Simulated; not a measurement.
# CdAg (Pm-3m): a soft mode frozen in, part 3 of 3

Wanted: the energy along a soft mode of CdAg (Pm-3m) and the structure at the end.

DFT PBEsol, scalar-relativistic, plane waves, PAW; PAW set soft_1.

So far. Step 4 (The mode frozen in, largest atomic shift 0.08 Å): The run ends at a pressure of -0.10 GPa, with forces up to 0.0021 eV/Å. Step 5 (Energy along the mode, all amplitudes (two of the runs …): The lowest of the steps tried is at 0.08 Å, 0.213 meV/atom below the parent; the bottom of the well need not coincide with a step.

### 7. The new phase in its own primitive cell

The relaxed structure is symmetrised, reduced to its primitive cell and relaxed tightly, as its phonons need.

input.yaml reads:

```yaml
crystal:
  lattice:
    - [3.3499310654, -3.4937062831, 0.0]
    - [3.3499310654, 3.4937062831, 0.0]
    - [0.0, 0.0, 3.0942444099]
  atoms:
    - { symbol: Cd, position: [0.2254168264, 0.7745831736, 0.5] }
    - { symbol: Cd, position: [0.7745831736, 0.2254168264, 0.5] }
    - { symbol: Ag, position: [0.2775238752, 0.2775238752, 0.0] }
    - { symbol: Ag, position: [0.7224761248, 0.7224761248, 0.0] }
kpoints:
  mp_grid: { grid: [10, 10, 14] }
hamiltonian:
  xc: pbesol
  pseudopotentials: { kind: paw, paw: { folder: soft_1 }, xc_functional: pbe }
scf:
  occupations: { method: methfessel_paxton, width: 0.2 }
output:
  forces: true
  stress: true
  eigenvalues: true
relax:
  adjacent_minimum: "off"
  f_tol: 0.001
  max_steps: 60
  cell: { stress_tol: 0.01 }
```

Started as:

```sh
dft run input.yaml --threads 4 --pin off --max-ram 10240MiB --backend cpu --events-out ev --progress --plain --runs-dir out
```

Numbers of over 12 decimals in the logs are rounded to 6 here.

What it wrote:

```text
[...]
Crystal: 4 atoms, lattice volume = 72.428 Å³
Basis set: ecut = 420 eV, 1415 PW (Γ), exchange–correlation on 72×72×48 points (8 copies of the dense FFT grid, shifted against one another)
Bands: 47, of which v1, the nominal top of the filled ones, is band 39 counted from 1 (38 counted from 0)
Symmetry: 8 space group operations
[...]
k-points: 248 of 1400
[...]
cell:  # Å, volume = 72.4917 Å³
    - [3.324481, -3.383016, -6.311948124724923e-18]
    - [3.324481, 3.383016, -6.3119481247248725e-18]
    - [-5.830182716961888e-18, 0, 3.222780]
  atoms:
    - { symbol: Cd, position: [0.231662, 0.768338, 0.5] }
    - { symbol: Cd, position: [0.768338, 0.231662, 0.5] }
    - { symbol: Ag, position: [0.270698, 0.270698, 8.204893636333912e-19] }
    - { symbol: Ag, position: [0.729302, 0.729302, -8.20489363633391e-19] }
[key lines of the parts left out:]
SCF converged after 7 iterations
Free energy (F): -31413.193610 eV
Fermi energy:    16.975052 eV
P = ⅓ Tr σ = -0.0001 GPa (-0.001 kbar)
```

The job ended after 94 s (4 threads of Intel Xeon Platinum 8488C (Sapphire Rapids), shared host; peak memory 0.9 GiB).

The steps of the relaxation:

```
step  energy less that of the first step (eV)  largest force component (eV/Å)  pressure (GPa)  volume (Å³)
   1                                   0.0000                          0.0058            0.12        72.43
   2                                  -0.0015                          0.0085           -0.14        72.62
   3                                   0.0037                          0.1296           -0.88        73.24
   4                                  -0.0043                          0.0079           -0.76        73.09
   5                                  -0.0033                          0.0062            1.20        71.63
   6                                  -0.0061                          0.0022           -0.03        72.53
   7                                  -0.0062                          0.0026            0.05        72.47
   8                                  -0.0062                          0.0086            0.12        72.40
   9                                  -0.0063                          0.0073            0.02        72.49
  10                                  -0.0063                          0.0087           -0.01        72.50
  11                                  -0.0064                          0.0026            0.01        72.48
  12                                  -0.0064                          0.0015           -0.01        72.50
  13                                  -0.0064                          0.0029            0.02        72.48
  14                                  -0.0064                          0.0001            0.00        72.49
 15*                                  -0.0064                          0.0001            0.00        72.49
```

Relaxation steps marked * repeat the geometry before them on a plane-wave basis chosen anew for their cell, so energy and pressure can jump there. Relaxation steps 3, 5, 8 were tried and not accepted.

Forces are held to the 8 operations that the run works with; a distortion that breaks them can't arise in this run.

```
conventional cell, symmetrised  before  after  change
                         a (Å)   6.700  6.649  -0.8 %
                         b (Å)   6.987  6.766  -3.2 %
                         c (Å)   3.094  3.223  +4.2 %
              volume (Å³/atom)   18.11  18.12  +0.1 %
```

The atoms that moved most (Å, as changes of fractional coordinates times the final cell):

```
atom      dx      dy     dz  length
 Ag4   0.045   0.000  0.000   0.045
 Ag3  -0.045   0.000  0.000   0.045
 Cd2   0.000   0.042  0.000   0.042
 Cd1   0.000  -0.042  0.000   0.042
```

Final coordinates:

```xyz
4
Lattice="3.3245 -3.3830 0.0000 3.3245 3.3830 0.0000 0.0000 0.0000 3.2228" Properties=species:S:1:pos:R:3 pbc="T T T"
Cd    3.3245    1.8156    1.6114
Cd    3.3245   -1.8156    1.6114
Ag    1.7999    0.0000    0.0000
Ag    4.8491    0.0000    0.0000
```

This step gave:

```yaml
pressure: -1.47e-4 GPa
volume_per_atom: 18.12 Å³
```

The largest force component left is 0.10 meV/Å and the pressure is 0.000 GPa, within the tolerances set. The cell now holds 18.12 Å³/atom.

### 8. Modes of the new phase, k-mesh 10×10×14

A relaxed structure may still be a saddle point, so its zone-centre modes are computed. No field response is asked, since the mesh shows no gap.

input.yaml, the sections that differ from step 7:

```yaml
crystal:
  lattice:
    - [3.3244805137, -3.3830163535, 0.0]
    - [3.3244805137, 3.3830163535, 0.0]
    - [0.0, 0.0, 3.2227796591]
  atoms:
    - { symbol: Cd, position: [0.2316622597, 0.7683377403, 0.5] }
    - { symbol: Cd, position: [0.7683377403, 0.2316622597, 0.5] }
    - { symbol: Ag, position: [0.2706976365, 0.2706976365, 0.0] }
    - { symbol: Ag, position: [0.7293023635, 0.7293023635, 0.0] }
output:
  eigenvalues: true
phonons:
  method: dfpt
# kpoints, hamiltonian, scf: as in step 7
# relax: removed
```

What it wrote:

```text
zone centre: on kpoints.mp_grid the ground state, and the responses unless they are solved on pairs of k-points, stand on 416 of the mesh's 1400 k-points, reduced under 2 symmetry operations, with k and −k counted as one. Each operation leaves every solved displacement unchanged or reverses it
[...]
Crystal: 4 atoms, lattice volume = 72.492 Å³
Basis set: ecut = 420 eV, 1427 PW (Γ), exchange–correlation on 64×64×48 points (8 copies of the dense FFT grid, shifted against one another)
Bands: 47, of which v1, the nominal top of the filled ones, is band 39 counted from 1 (38 counted from 0)
Symmetry: 8 space group operations
k-points: 416 of 1400 (irreducible under 2 space group operations, time reversal used)
[...]
SCF iter   1: F=—  HF=-31414.937804 eV  |F-HF|=—  |Δ(HF+E_count)|=         —  Δρ=9.27e-2  dr2=7.36e0  ethr=3.10e-3  ⟨swp⟩=5.6  Hψ=62529  notcnv=0  defer=83
[...]
SCF iter  12: F=-31413.193610 eV  HF=-31413.193610 eV  |F-HF|=0.00e0  |Δ(HF+E_count)|=  1.46e-11  S|Δr|=    0.00e0  Δρ=7.08e-8  dr2=3.83e-12  ethr=1.00e-12  ⟨swp⟩=5.0  Hψ=72363  notcnv=0
SCF 1 converged in 12 iterations: F = -31413.193610 eV  dr2 = 3.83e-12
[...]
DFPT response loops at Γ: preconditioner auto → Kerker (q_TF=auto, 2.762 Å⁻¹) (partly filled bands, converged f_vac=0.000); β = 1.00, the filter's whole step (`scf.mixing.beta` (0.50) is not read by the response loops under this deck's `scf.mixing.preconditioner`; to damp them name `kerker` or `kerker_dos`, under which they read `scf.mixing.beta`, and type it under 1.00, their step now; both keys bind the ground state too); Broyden in place of MSR1
SCF converged after 12 iterations
[...]
Free energy (F): -31413.193610 eV
[...]
Internal energy: -31413.193644 eV  (E = F + TS)
E sigma→0 (E₀):  -31413.193619 eV
Entropy (-TS):   0.000034 eV (0.008 meV/atom)
Fermi energy:    16.975052 eV
[...]
--- Band table (eV; the first three rows and the last of 416) ---
  k-point 0: bands = [... 35 lower, 12.7359, 12.8627, 15.2920, 15.4372, 18.1858, 18.5547, 21.5301, 22.1231, ... 4 higher]
  k-point 1: bands = [... 35 lower, 12.6880, 12.8725, 15.5211, 15.6546, 18.2040, 18.5892, 21.6797, 22.0607, ... 4 higher]
  k-point 2: bands = [... 35 lower, 12.6407, 12.8879, 16.1083, 16.2212, 18.2628, 18.6962, 20.6201, 22.1156, ... 4 higher]
  k-point 415: bands = [... 35 lower, 13.0239, 15.4781, 15.5055, 15.5585, 15.6933, 18.5483, 18.6081, 18.9405, ... 4 higher]
--- Phonons (Γ-DFPT): 6 representative perturbations + reference, on 416 of 1400 k-points (Σ response iterations 18) ---
  k mesh reduced under 2 symmetry operations, with k and −k counted as one. Each operation leaves every solved displacement unchanged or reverses it
  ASR residual: 6.282e-5 → 0.000e0 eV/Å²; symmetrization residual: 2.140e-5 eV/Å²
  ASR residual per site (eV/Å²): 3.01e-5 3.01e-5 6.28e-5 6.28e-5
  Γ frequencies (cm⁻¹): -22.69 0.00 0.00 0.00 38.57 96.05 99.55 131.49 136.08 139.80 157.93 164.40
  non-analytic LO–TO correction: not included (Born effective charges unavailable; polar crystals: no LO–TO splitting at Γ)
```

It took 2.2 min on 4 threads; peak memory 3.5 GiB.

This step gave:

| Item | Value |
| --- | --- |
| sum-rule residual before enforcement | 6.28e-5 eV/Å² |
| point group | mmm |
| highest optical mode at the zone centre (no LO-TO term) | 164.4 cm⁻¹ |
| lowest optical zone-centre mode | -22.69 cm⁻¹ |

Patterns of degenerate modes are one choice out of their space. Modes at Γ, with each element's share of the kinetic energy (negative means imaginary):

```
mode  frequency (cm⁻¹)  symmetry  Cd %  Ag %
   1             -22.7       B1g    45    55
   2               0.0  acoustic    51    49
   3               0.0  acoustic    51    49
   4               0.0  acoustic    51    49
   5              38.6        Ag    47    53
   6              96.0       B3g   100     0
   7              99.5       B2g     0   100
   8             131.5       B1u    49    51
   9             136.1       B3u    49    51
  10             139.8       B2u    49    51
  11             157.9       B1g    55    45
  12             164.4        Ag    53    47
```

Displacements in mode 1 (-22.7 cm⁻¹), the largest set to 1:
```
Cd1 -0.88  0.00  0.00
Cd2  0.88  0.00  0.00
Ag3  0.00 -1.00  0.00
Ag4  0.00  1.00  0.00
```

Displacements in mode 12 (164.4 cm⁻¹), the largest set to 1:
```
Cd1  0.00  1.00  0.00
Cd2  0.00 -1.00  0.00
Ag3 -0.96  0.00  0.00
Ag4  0.96  0.00  0.00
```

Before it was imposed, the acoustic sum rule was missed by 6.3e-5 eV/Å². Small misses are needed for a sound result but don't prove that mesh and cutoff are converged. The lowest optical mode is imaginary, 22.7i cm⁻¹, so the energy falls along it.

### 9. Summary of results

| Property | Result |
| --- | --- |
| unstable mode of the parent | q = (0, -0.5, -0.5), 17i cm⁻¹ |
| depth at the lowest point sampled | 0.213 meV/atom |
| largest atomic shift at that point | 0.08 Å |
| space group reached (within 0.01 Å) | Cmmm |
| energy gained over the parent (first relaxation, on the mesh of the frozen mode) | 2.97 meV/atom |
| volume per atom, phase reached | 18.1 Å³ |
| lowest optical zone-centre mode, phase reached | -22.7 cm⁻¹ |
| highest optical mode at the zone centre (no LO-TO term), phase reached | 164 cm⁻¹ |

In words: Along this mode the structure falls into Cmmm, 2.97 meV/atom below the parent. At the parent's cell the well is 0.213 meV/atom deep on the steps tried, with its lowest point at a shift of 0.08 Å. Relaxing atoms and cell changes the gain by +2.75 meV/atom against the lowest step (energies at zero smearing). Most of the total comes from this relaxation. The new phase still has an imaginary mode at the zone centre of its cell, so it is a saddle point on the way to a lower structure. How so shallow a well moves with the k mesh was not tested. Of the 3 patterns followed to their end from this parent, this one ends 4.73 meV/atom above the lowest, Pmma. Each path keeps the symmetry of its pattern, so a lower phase may lie along a pattern not tried. With no gap, or one that is small against the smearing, the frequencies hang on the k mesh and the smearing, most of all near Kohn anomalies. The phonon runs are without spin polarisation, although the cell has an odd electron count. The PAW files were made for PBE and serve the other functionals too. A phonon run warned that its eigensolver left some bands unconverged in a pass.

[Logs are printed without paths, hosts, clocks, repeated set-up lines and the standing remarks that a program may print on its own settings, such as how far it seeks lower states.]

[Hosts, paths, dates, database ids (printed as entryN), source tags and the programs' standing remarks are cut or masked in the printed files.]
